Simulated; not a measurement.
## Glassy 56SnO2-44SiO2 (mol %) (855 atoms): geometry optimisation

How does glassy 56SnO2-44SiO2 (mol %) (855 atoms) relax, and what do bonds, charges and levels look like afterwards?

Main program and level: unnamed code; Kohn-Sham DFT, PBE, PAW (set soft_1), plane waves.

## 1. Set-up

The cell holds 855 atoms: 160 Sn, 125 Si and 570 O. Its edges and angles: a = 22.679 Å, b = 22.679 Å, c = 22.679 Å, α = 90.0°, β = 90.0°, γ = 90.0°. 855 atoms (160 Sn, 125 Si, 570 O) placed at random at 4.29 g/cm³, melted at 4000 K for 10 ps at fixed volume with the Morse and Coulomb pair potential with partial charges (Pedone, Malavasi, Menziani, Cormack and Segre, J. Phys. Chem. B 110, 11780 (2006)). Quenched from 1800 K to 300 K at 500 K/ps and fixed volume, held 10 ps at zero pressure, then minimised at fixed cell.

Before any run, some limits are plain. The quench rate of 500 K/ps is orders of magnitude faster than experiment, which tends to freeze in extra defects. The network of bonds at the start is that of the classical potential that made the cell. Only the Γ point is sampled, in a cell whose shortest periodic width is 23 Å.

## 2. Single point at the start

A single point comes first, to see the forces before anything moves.

Contents of input.yaml:

```yaml
crystal:
  lattice:
    - [22.67873, 0.0, 0.0]
    - [0.0, 22.67873, 0.0]
    - [0.0, 0.0, 22.67873]
  atoms:
    - { symbol: Sn, position: [0.12407, 0.13207, 0.91638] }
    - { symbol: Sn, position: [0.5088, 0.74701, 0.5681] }
    - { symbol: Sn, position: [0.32904, 0.11182, 0.97383] }
    - { symbol: Sn, position: [0.7498, 0.40785, 0.97365] }
    - { symbol: Sn, position: [0.97513, 0.05828, 0.39324] }
    - { symbol: Sn, position: [0.12942, 0.08276, 0.37707] }
    - { symbol: Sn, position: [0.42604, 0.01739, 0.46008] }
    - { symbol: Sn, position: [0.52307, 0.52309, 0.86723] }
    - { symbol: Sn, position: [0.50525, 0.67788, 0.87098] }
    - { symbol: Sn, position: [0.49086, 0.79315, 0.9844] }
    - { symbol: Sn, position: [0.8232, 0.86543, 0.88364] }
    - { symbol: Sn, position: [0.49534, 0.91021, 0.53889] }
    - { symbol: Sn, position: [0.11102, 0.37237, 0.3499] }
    - { symbol: Sn, position: [0.86735, 0.90157, 0.74476] }
    - { symbol: Sn, position: [0.06233, 0.82979, 0.26446] }
    - { symbol: Sn, position: [0.23948, 0.43618, 0.64121] }
    - { symbol: Sn, position: [0.3986, 0.84992, 0.62664] }
    - { symbol: Sn, position: [0.40976, 0.33003, 0.36997] }
    - { symbol: Sn, position: [0.80558, 0.18917, 0.2599] }
    - { symbol: Sn, position: [0.84597, 0.19322, 0.87125] }
    - { symbol: Sn, position: [0.2608, 0.37754, 0.38796] }
    - { symbol: Sn, position: [0.94524, 0.14704, 0.76177] }
    - { symbol: Sn, position: [0.1777, 0.51669, 0.35882] }
    - { symbol: Sn, position: [0.6451, 0.76715, 0.65249] }
    - { symbol: Sn, position: [0.01904, 0.51228, 0.72153] }
    - { symbol: Sn, position: [0.42822, 0.0631, 0.33012] }
    - { symbol: Sn, position: [0.66123, 0.60933, 0.40421] }
    - { symbol: Sn, position: [0.93866, 0.69731, 0.56131] }
    - { symbol: Sn, position: [0.65103, 0.18735, 0.08259] }
    - { symbol: Sn, position: [0.90522, 0.09529, 0.26674] }
    - { symbol: Sn, position: [0.74472, 0.41115, 0.51994] }
    - { symbol: Sn, position: [0.32858, 0.54036, 0.29198] }
    [... 817 atom lines left out ...]
    - { symbol: O, position: [0.64788, 0.94935, 0.66983] }
    - { symbol: O, position: [0.63103, 0.89458, 0.94784] }
    - { symbol: O, position: [0.58183, 0.05241, 0.42328] }
    - { symbol: O, position: [0.83982, 0.09406, 0.53808] }
    - { symbol: O, position: [0.95001, 0.7601, 0.99498] }
    - { symbol: O, position: [0.87513, 0.29053, 0.75718] }
kpoints:
  mp_grid: { grid: [1, 1, 1] }
hamiltonian:
  xc: pbe
  pseudopotentials: { kind: paw, paw: { folder: soft_1 } }
scf:
  occupations: { method: fixed }
output:
  forces: true
```

On the command line:

```console
$ dft run input.yaml --threads 32 --pin off --max-ram 92160MiB --backend cuda --events-out ev --progress --plain --runs-dir out --max-vram 78GiB
```

Numbers of over 12 decimals in the logs are rounded to 6 here.

Log:

```text
Engine: dft, aarch64-unknown-linux-gnu
Pseudopotentials: kind: paw
Pseudopotential: Sn, paw, valence charge 14, recommended cutoff 420 eV (normal), soft_1/Sn.paw
Pseudopotential: Si, paw, valence charge 4, recommended cutoff 420 eV (normal), soft_1/Si.paw
Pseudopotential: O, paw, valence charge 6, recommended cutoff 420 eV (normal), soft_1/O.paw
[... 5 lines on functional and potentials left out ...]
device memory: the entry about to start is reckoned to put 77.5 GiB on a device that reports 106.9 GiB free (of which the cap on the GPU budget leaves the run 78.0 GiB)
GPU FFT provider: cuFFT
GPU libraries: cuBLAS 13.8.1, cuFFT 12.4.0, cuSOLVER 12.3.2
GPU matrix products: emulated (plane waves: as basis.precision tells), large ones in fixed point in workspaces of 1.00 GiB
Crystal: 855 atoms, lattice volume = 11664.233 Å³
Basis set: ecut = 420 eV, 228007 PW (Γ), exchange–correlation on 320×320×320 points (8 copies of the dense FFT grid, shifted against one another)
Bands: 3935, of which v1, the nominal top of the filled ones, is band 3080 counted from 1 (3079 counted from 0)
Symmetry: 1 space group operations
Space group: P1 (ITA 1), of the structure as read, at distance tolerance 2.3e-4 Å
k-points: 1
[... 7 lines on functional and potentials left out ...]
Initial density: superposition of atomic densities (chi_scale 0.1, normalization cell, long waves 54 % of neutral atoms (reshape's long-wave potential 1.54 eV rms, cloud 2.05 Å wide))
Initial wavefunctions: pseudopotential atomic-orbital guess
GPU buffer pool allocated for 4096000 grid points (all kernels)
GPU transforms: local potential and band sums: pruned to the plane-wave sphere, on 150×150×150
GPU projectors: by the tables: the GPU's memory has no room for the FFT box's points about the atoms
Functional: x = pbe(κ = 0.804, μ = 0.219515), c = pbe(β = 0.066725)
SCF iter   1: F=—  HF=-1367277.462101 eV  |F-HF|=—  |Δ(HF+E_count)|=         —  Δρ=9.80e-2  dr2=1.05e3  ethr=3.10e-3  ⟨swp⟩=4.0  Hψ=17436  notcnv=0  defer=851
preconditioner: auto → Resta (q_TF=auto, 2.453 Å⁻¹)  ε∞=3.0  [insulator: Δε(μ)=0.961 eV  Ē_g=19.106 eV  n_scr=2944 (ndim 8)  ℏωp=27.0 eV  f_vac=0.074  ε∞_Penn≈3.0]
SCF iter   2: F=—  HF=-1367011.815177 eV  |F-HF|=—  |Δ(HF+E_count)|=    2.66e2  Δρ=4.00e-2  dr2=1.06e2  ethr=3.10e-3  ⟨swp⟩=3.0  Hψ=7194  notcnv=0  defer=851
SCF iter   3: F=—  HF=-1366996.353231 eV  |F-HF|=—  |Δ(HF+E_count)|=    1.55e1  Δρ=1.69e-2  dr2=2.78e1  ethr=1.72e-3  ⟨swp⟩=4.0  Hψ=6173  notcnv=0  defer=851
SCF iter   4: F=—  HF=-1366995.379466 eV  |F-HF|=—  |Δ(HF+E_count)|=   9.74e-1  Δρ=6.09e-3  dr2=3.69e0  ethr=4.51e-4  ⟨swp⟩=3.0  Hψ=5868  notcnv=0  defer=851
SCF iter   5: F=—  HF=-1366995.320182 eV  |F-HF|=—  |Δ(HF+E_count)|=   5.93e-2  Δρ=2.36e-3  dr2=6.00e-1  ethr=6.00e-5  ⟨swp⟩=3.0  Hψ=4952  notcnv=0  defer=853
SCF iter   6: F=—  HF=-1366995.501643 eV  |F-HF|=—  |Δ(HF+E_count)|=   1.81e-1  Δρ=9.38e-4  dr2=1.02e-1  ethr=9.74e-6  ⟨swp⟩=3.0  Hψ=5892  notcnv=0  defer=853
SCF iter   7: F=—  HF=-1366995.590424 eV  |F-HF|=—  |Δ(HF+E_count)|=   8.88e-2  Δρ=4.89e-4  dr2=2.75e-2  ethr=1.66e-6  ⟨swp⟩=3.0  Hψ=6624  notcnv=0  defer=853
SCF iter   8: F=—  HF=-1366995.620462 eV  |F-HF|=—  |Δ(HF+E_count)|=   3.00e-2  Δρ=1.64e-4  dr2=3.09e-3  ethr=4.47e-7  ⟨swp⟩=3.0  Hψ=6587  notcnv=0  defer=853
SCF iter   9: F=—  HF=-1366995.590090 eV  |F-HF|=—  |Δ(HF+E_count)|=   3.04e-2  Δρ=7.37e-5  dr2=6.07e-4  ethr=5.02e-8  ⟨swp⟩=3.0  Hψ=6550  notcnv=0  defer=848
SCF iter  10: F=—  HF=-1366995.605433 eV  |F-HF|=—  |Δ(HF+E_count)|=   1.53e-2  Δρ=3.29e-5  dr2=1.22e-4  ethr=9.85e-9  ⟨swp⟩=3.0  Hψ=5871  notcnv=0  defer=849
SCF iter  11: F=—  HF=-1366995.605519 eV  |F-HF|=—  |Δ(HF+E_count)|=   8.55e-5  Δρ=1.73e-5  dr2=3.35e-5  ethr=1.98e-9  ⟨swp⟩=3.0  Hψ=7104  notcnv=0  defer=849
SCF iter  12: F=—  HF=-1366995.605532 eV  |F-HF|=—  |Δ(HF+E_count)|=   1.35e-5  Δρ=5.40e-6  dr2=3.48e-6  ethr=5.44e-10  ⟨swp⟩=3.0  Hψ=4929  notcnv=0  defer=849
SCF iter  13: F=—  HF=-1366995.605536 eV  |F-HF|=—  |Δ(HF+E_count)|=   3.72e-6  Δρ=3.15e-6  dr2=1.07e-6  ethr=1.62e-11  ⟨swp⟩=4.0  Hψ=10174  notcnv=0
SCF iter  14: F=-1366995.605537 eV  HF=-1366995.605537 eV  |F-HF|=4.31e-8  |Δ(HF+E_count)|=   6.00e-7  Δρ=1.35e-6  dr2=1.99e-7  ethr=1.62e-11  ⟨swp⟩=4.0  Hψ=8768  notcnv=0
SCF 1 converged in 14 iterations: F = -1366995.605537 eV  dr2 = 1.99e-7
  greatest PAW one-centre occupation: 0.997 electrons in one spin orbital (limit 2), on the Sn atom at site 18 (counted from 0), in its partial waves of l = 2
SCF converged after 14 iterations
Free energy (F): -1366995.605537 eV
Harris-Foulkes:  -1366995.605537 eV  (|F-HF|=4.31e-8)
Internal energy: -1366995.605537 eV  (E = F + TS)
E sigma→0 (E₀):  -1366995.605537 eV
Fermi energy:    6.280446 eV
--- Per-component energies (eV) ---
  E_band       = -31024.985904
  E_kinetic    = 129962.639318
  E_local      = -520946.755937  (includes V_loc(G=0)·N_el)
  E_nonlocal   = 56019.044810
  E_hartree    = 226472.749128
  E_xc         = -67930.316731
  E_vxc        = -70853.591625  (∫ρ·V_xc dr)
  E_paw        = -856947.898512  (= ΣΔE_a)
  E_vpaw       = -78152.277050  (= ΣTr[D̂ρ^β])
  E_aug_tail   = 0.500882  (compensation charges beyond the density's cutoff)
  E_ewald      = -333625.568494
  E_smearing   = -0.000000  (= −TS)
  E_closure    = 0.000000  (closes the sum)
  Σ components = -1366995.605537   (vs F -1366995.605537, Δ=0.00e0)
--- Forces (eV/Å), atoms counted from 1 ---
[... 855 lines of forces left out ...]
  max |Σ_I F_I| component: 5.61e-5 eV/Å
```

The job ended after 22 s (1 × NVIDIA GB200 with 32 threads of Arm Neoverse V2, shared host; peak memory 2.6 GiB).

That memory is the host's; the program planned up to 77.5 GiB on the GPU. Forces of this run were stored rounded, and per-atom blocks of the log weren't kept.

The run gave:

```
free energy            : -1366995.6055 eV
free energy per atom   : -1598.8253 eV/atom
SCF cycles             : 14
r.m.s. force component : 0.715 eV/Å
longest force          : 3.213 eV/Å
Fermi energy           : 6.28 eV
```

The r.m.s. force component of 0.72 eV/Å sets the starting point.

Neighbours are counted within 2.68 Å (O-Sn), 2.12 Å (O-Si).

Length of the force by element and coordination:

| element | coordination | atoms | mean length of the force (eV/Å) | spread | least | most |
| --- | --- | --- | --- | --- | --- | --- |
| O | all | 570 | 1.10 | 0.485 | 0.0801 | 2.70 |
| O | 2 | 354 | 1.26 | 0.491 | 0.149 | 2.70 |
| O | 3 | 215 | 0.850 | 0.350 | 0.0801 | 1.99 |
| O | 4 | 1 | 0.321 | 0 | 0.321 | 0.321 |
| Si | all | 125 | 1.41 | 0.592 | 0.138 | 3.21 |
| Sn | all | 160 | 1.03 | 0.396 | 0.175 | 2.34 |
| Sn | 4 | 11 | 0.874 | 0.327 | 0.352 | 1.60 |
| Sn | 5 | 82 | 0.978 | 0.401 | 0.175 | 1.93 |
| Sn | 6 | 66 | 1.12 | 0.380 | 0.379 | 2.34 |
| Sn | 7 | 1 | 0.758 | 0 | 0.758 | 0.758 |

## 3. Relaxation

The atoms are relaxed in the fixed cell, aiming at the force tolerance of the input.

input.yaml, as its differences from that of step 2:

```diff
@@ -16 +16,4 @@
   forces: true
+relax:
+  f_tol: 0.05
+  max_steps: 120
```

Log:

```text
The last accepted step is kept in <dir> (removed where the run ends without a failure and the disk answers)
Engine: dft, aarch64-unknown-linux-gnu
Pseudopotentials: kind: paw
Pseudopotential: Sn, paw, valence charge 14, recommended cutoff 420 eV (normal), soft_1/Sn.paw
Pseudopotential: Si, paw, valence charge 4, recommended cutoff 420 eV (normal), soft_1/Si.paw
Pseudopotential: O, paw, valence charge 6, recommended cutoff 420 eV (normal), soft_1/O.paw
Functional definition: PBE
  parameter kappa = 0.804
  parameter beta = 0.066725
  exchange = pbe_x(kappa = kappa, mu = beta*pi^2/3)
  correlation = pbe_c(beta = beta)
[...]
Crystal: 855 atoms, lattice volume = 11664.233 Å³
Basis set: ecut = 420 eV, 228007 PW (Γ), exchange–correlation on 320×320×320 points (8 copies of the dense FFT grid, shifted against one another)
Bands: 3935, of which v1, the nominal top of the filled ones, is band 3080 counted from 1 (3079 counted from 0)
Symmetry: 1 space group operations
Space group: P1 (ITA 1), of the structure as read, at distance tolerance 2.3e-4 Å
k-points: 1
Non-local potential: Sn, projectors of the file, l = 0: 2, l = 1: 2, l = 2: 2, l = 3: 1
Non-local potential: Si, projectors of the file, l = 0: 2, l = 1: 2, l = 2: 1
Non-local potential: O, projectors of the file, l = 0: 2, l = 1: 2, l = 2: 1
PAW form: soft (Blöchl's): semilocal exchange-correlation on the pseudo side does not see the compensation charge
PAW one-centre angular grid: Sn, 590 points (default); XC on 64 Gauss nodes
PAW one-centre angular grid: Si, 110 points (default); XC on 64 Gauss nodes
PAW one-centre angular grid: O, 110 points (default); XC on 64 Gauss nodes
Initial density: superposition of atomic densities (chi_scale 0.1, normalization cell, long waves 54 % of neutral atoms (reshape's long-wave potential 1.54 eV rms, cloud 2.05 Å wide))
Initial wavefunctions: pseudopotential atomic-orbital guess
[...]
Functional: x = pbe(κ = 0.804, μ = 0.219515), c = pbe(β = 0.066725)
SCF iter   1: F=—  HF=-1367277.462123 eV  |F-HF|=—  |Δ(HF+E_count)|=         —  Δρ=9.80e-2  dr2=1.05e3  ethr=3.10e-3  ⟨swp⟩=4.0  Hψ=17436  notcnv=0  defer=851
preconditioner: auto → Resta (q_TF=auto, 2.453 Å⁻¹)  ε∞=3.0  [insulator: Δε(μ)=0.961 eV  Ē_g=19.106 eV  n_scr=2944 (ndim 8)  ℏωp=27.0 eV  f_vac=0.074  ε∞_Penn≈3.0]
SCF iter   2: F=—  HF=-1367011.815288 eV  |F-HF|=—  |Δ(HF+E_count)|=    2.66e2  Δρ=4.00e-2  dr2=1.06e2  ethr=3.10e-3  ⟨swp⟩=3.0  Hψ=7194  notcnv=0  defer=851
[...]
SCF iter  11: F=-1366995.605519 eV  HF=-1366995.605519 eV  |F-HF|=1.68e-7  |Δ(HF+E_count)|=   8.53e-5  Δρ=1.73e-5  dr2=3.34e-5  ethr=1.01e-9  ⟨swp⟩=2.0  Hψ=11966  notcnv=0
SCF 1 converged in 11 iterations: F = -1366995.605519 eV  dr2 = 3.34e-5
[... from here on, the SCF cycles and remarks between the steps are left out, and one step in 5 is shown ...]
relax step   1: F+E_penalty+E_count = -1366995.60551881 eV  Δ(F+E_penalty+E_count) = +0.000e0 eV  max|allowed force component| = 2.591e0 eV/Å  Δτ_max = 0.0000 Å  (11 SCF iters, dr2 threshold 6.25e-5 eV, accepted)
relax step   2: F+E_penalty+E_count = -1367017.93817473 eV  Δ(F+E_penalty+E_count) = -2.233e1 eV  max|allowed force component| = 1.797e0 eV/Å  Δτ_max = 0.1937 Å  (9 SCF iters, dr2 threshold 1.00e-4 eV, accepted)
relax step   5: F+E_penalty+E_count = -1367033.84588342 eV  Δ(F+E_penalty+E_count) = -1.897e0 eV  max|allowed force component| = 5.665e-1 eV/Å  Δτ_max = 0.2000 Å  (8 SCF iters, dr2 threshold 1.00e-4 eV, accepted)
relax step  10: F+E_penalty+E_count = -1367035.09631200 eV  Δ(F+E_penalty+E_count) = -1.051e-1 eV  max|allowed force component| = 2.446e-1 eV/Å  Δτ_max = 0.0769 Å  (6 SCF iters, dr2 threshold 1.00e-4 eV, accepted)
relax step  15: F+E_penalty+E_count = -1367035.01538524 eV  Δ(F+E_penalty+E_count) = +2.720e-1 eV  max|allowed force component| = 6.200e-1 eV/Å  Δτ_max = 0.2000 Å  (9 SCF iters, dr2 threshold 9.92e-6 eV, rejected (line search))
relax step  20: F+E_penalty+E_count = -1367035.40095748 eV  Δ(F+E_penalty+E_count) = -1.189e-2 eV  max|allowed force component| = 6.024e-2 eV/Å  Δτ_max = 0.0281 Å  (10 SCF iters, accepted)
relax step  25: F+E_penalty+E_count = -1367035.45479973 eV  Δ(F+E_penalty+E_count) = -8.721e-3 eV  max|allowed force component| = 1.261e-1 eV/Å  Δτ_max = 0.0511 Å  (7 SCF iters, dr2 threshold 5.52e-6 eV, accepted)
[...]
Step cancelled. What follows is not a result of the run: it is the report of the last solve that finished, which converged after 7 SCF iterations.
Free energy (F): -1367035.454800 eV
Harris-Foulkes:  -1367035.454801 eV  (|F-HF|=1.02e-6)
Internal energy: -1367035.454800 eV  (E = F + TS)
E sigma→0 (E₀):  -1367035.454800 eV
Fermi energy:    5.701076 eV
--- Per-component energies (eV) ---
  E_band       = -30580.121354
  E_kinetic    = 129340.369779
  E_local      = -508286.056139  (includes V_loc(G=0)·N_el)
  E_nonlocal   = 55812.488059
  E_hartree    = 220580.224867
  E_xc         = -67834.759197
  E_vxc        = -70724.926651  (∫ρ·V_xc dr)
  E_paw        = -856726.084547  (= ΣΔE_a)
  E_vpaw       = -77882.873593  (= ΣTr[D̂ρ^β])
  E_aug_tail   = 0.499070  (compensation charges beyond the density's cutoff)
  E_ewald      = -339922.136692
  E_smearing   = -0.000000  (= −TS)
  E_closure    = -0.000000  (closes the sum)
  Σ components = -1367035.454800   (vs F -1367035.454800, Δ=0.00e0)
--- Forces (eV/Å), atoms counted from 1 ---
[... 855 lines of forces left out ...]
  max |Σ_I F_I| component: 2.63e-4 eV/Å
End of that report.
this run last wrote the structure of step 25 to <dir>
Error: SIGINT received: cancelled by the caller after 5 completed SCF iterations
```

Wall time 8.7 min (1 × NVIDIA GB200 with 32 threads); peak memory 3 GiB.

That memory is the host's.

The run stopped at its limit before the end that the input asks for; the steps made so far are sound.

Relaxation path (22 of 25):

| step | energy less that of the first step (eV) | largest force component (eV/Å) |
| --- | --- | --- |
| 1 | 0.0000 | 2.5912 |
| 2 | -22.3327 | 1.7970 |
| 3 | -32.1986 | 0.9374 |
| 4 | -36.3436 | 0.6622 |
| 6 | -38.9040 | 0.2142 |
| 7 | -39.3000 | 0.2327 |
| 8 | -39.3524 | 0.7668 |
| 9 | -39.3857 | 0.8293 |
| 10 | -39.4908 | 0.2446 |
| 11 | -39.4141 | 0.6686 |
| 12 | -39.6094 | 0.0731 |
| 14 | -39.6818 | 0.1192 |
| 15 | -39.4099 | 0.6200 |
| 16 | -39.7497 | 0.1046 |
| 17 | -39.7518 | 0.1970 |
| 18 | -39.7739 | 0.0949 |
| 19 | -39.7835 | 0.0716 |
| 20 | -39.7954 | 0.0602 |
| 22 | -39.8185 | 0.0727 |
| 23 | -39.8310 | 0.0622 |
| 24 | -39.8406 | 0.0869 |
| 25 | -39.8493 | 0.1261 |

Relaxation steps 11, 15 were tried and not accepted.

The atoms that moved most (Å):

| atom | dx | dy | dz | length |
| --- | --- | --- | --- | --- |
| O625 | 0.454 | 0.627 | 0.528 | 0.937 |
| O730 | -0.235 | 0.635 | -0.494 | 0.838 |
| Sn53 | -0.271 | 0.143 | -0.690 | 0.755 |
| O585 | -0.020 | 0.741 | -0.007 | 0.742 |
| O550 | -0.544 | 0.290 | 0.400 | 0.735 |
| O668 | -0.531 | -0.330 | -0.288 | 0.688 |
| Sn123 | 0.055 | -0.613 | 0.168 | 0.638 |
| O370 | -0.313 | 0.266 | 0.482 | 0.633 |

The relaxation changed the energy by -46.6 meV/atom, and atoms moved by 0.25 Å r.m.s., 0.94 Å at most.

(Part 1 of 2 ends here.)

[Logs are printed without paths, hosts, clocks, repeated set-up lines and the standing remarks that a program may print on its own settings, such as how far it seeks lower states.]

[Hosts, paths, dates, database ids (printed as entryN), source tags and the programs' standing remarks are cut or masked in the printed files.]
